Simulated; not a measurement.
# BAs: lattice thermal conductivity against temperature, fitted and tested on a withheld row

System: BAs, 1 B and 1 As in the cell, space group F-43m. Cell as run: a = 3.346, b = 3.346, c = 3.346 Å, angles 60.0, 60.0, 60.0°, 2 atoms. From the study “Heat carried by phonons in BAs (F-43m)”.

Method: DFT LDA, scalar-relativistic, plane waves, PAW. Settings shared by all rows: cutoff 420 eV, 8×8×8 k-mesh, fixed occupations, third order supercell 4×4×4, pair cutoff 5.307 Å, distances inside cutoff 5, atoms in the supercell 128, q-mesh of the transport sums 23×23×23, isotopes natural, dipole term asked on, 4×4×4 supercell. The program's warnings: phonon interpolation lacks quadrupole term, rigid motions undeclared and third order batch solves more supercells. A measured thermal conductivity near room temperature is 1160 W/m/K (arxiv:1910.02152); the calculated 1070 W/m/K differs by -8 %. Part of this agreement may be a cancellation, since four-phonon scattering and the shift of frequencies with temperature are both left out, and a relaxation-time value usually lies below the full solution. The conductivities include the coherence part between close branches; the shares for grains, isotopes, branches and paths are of the relaxation-time populations alone. Cubic couplings among atoms farther apart than the pair cutoff are dropped, and neither the cutoff nor the q-mesh was shown to be converged here.

Results; the value marked ? is withheld:

| temperature (K) | lattice thermal conductivity (W/m/K) |
| --- | --- |
| 100 | 2201 |
| 150 | 1776 |
| 200 | 1466 |
| 300 | ? |
| 400 | 838 |
| 500 | 687 |
| 600 | 582 |
| 800 | 446 |

Fit the rows given and predict the lattice thermal conductivity at temperature = 300 K.

**Law.** When phonons scatter mainly on other phonons, their number grows with T and κ falls roughly as 1/T at high temperature, a straight line of ln κ against ln T. Only rows from 300 K up are used. In symbols, ln κ = c0 + c1 ln T, with lattice thermal conductivity in W/m/K.

**Fit.** Least squares on 4 rows: the means are 6.3219 for ln T and 6.43253 for ln κ; the sums about the means are Sxx = 0.257854 and Sxy = -0.234772. So c1 = Sxy/Sxx = -0.91048 and c0 = 6.43253 − c1 × 6.3219 = 12.189.

| temperature (K) | ln T | ln κ | computed | fit | computed − fit |
| --- | --- | --- | --- | --- | --- |
| 400 | 5.9915 | 6.7310 | 838 | 840.4 | -2.4 |
| 500 | 6.2146 | 6.5323 | 687 | 685.9 | 1.1 |
| 600 | 6.3969 | 6.3665 | 582 | 581.0 | 1.0 |
| 800 | 6.6846 | 6.1003 | 446 | 447.1 | -1.1 |

The exponent is c1 = -0.91, against −1 for the simple law.

**Prediction.** At temperature = 300 K, ln T = 5.7038, the fit gives ln κ = 6.9958, so the law predicts 1092.0 W/m/K. The computed value is 1070 W/m/K, 22.0 below the prediction (2.0 % of it). The row lies beyond the fitted rows, so this is an extrapolation.

So the prediction fails: the law follows the fitted rows but not this one.

Cost of the run (finite-displacement phonons and thermal conductivity, LDA, BAs, 2 atoms in the unit cell, k-mesh 8×8×8, cutoff 420 eV, supercell 4×4×4, third-order supercell 4×4×4, dense mesh 23×23×23): 5.4 min of wall time on 1 × NVIDIA GB200 with 18 threads of Arm Neoverse V2, shared host.

[Hosts, paths, dates, database ids (printed as entryN), source tags and the programs' standing remarks are cut or masked in the printed files.]

[A step with changed settings may run another functional than the one named; its input shows which.]
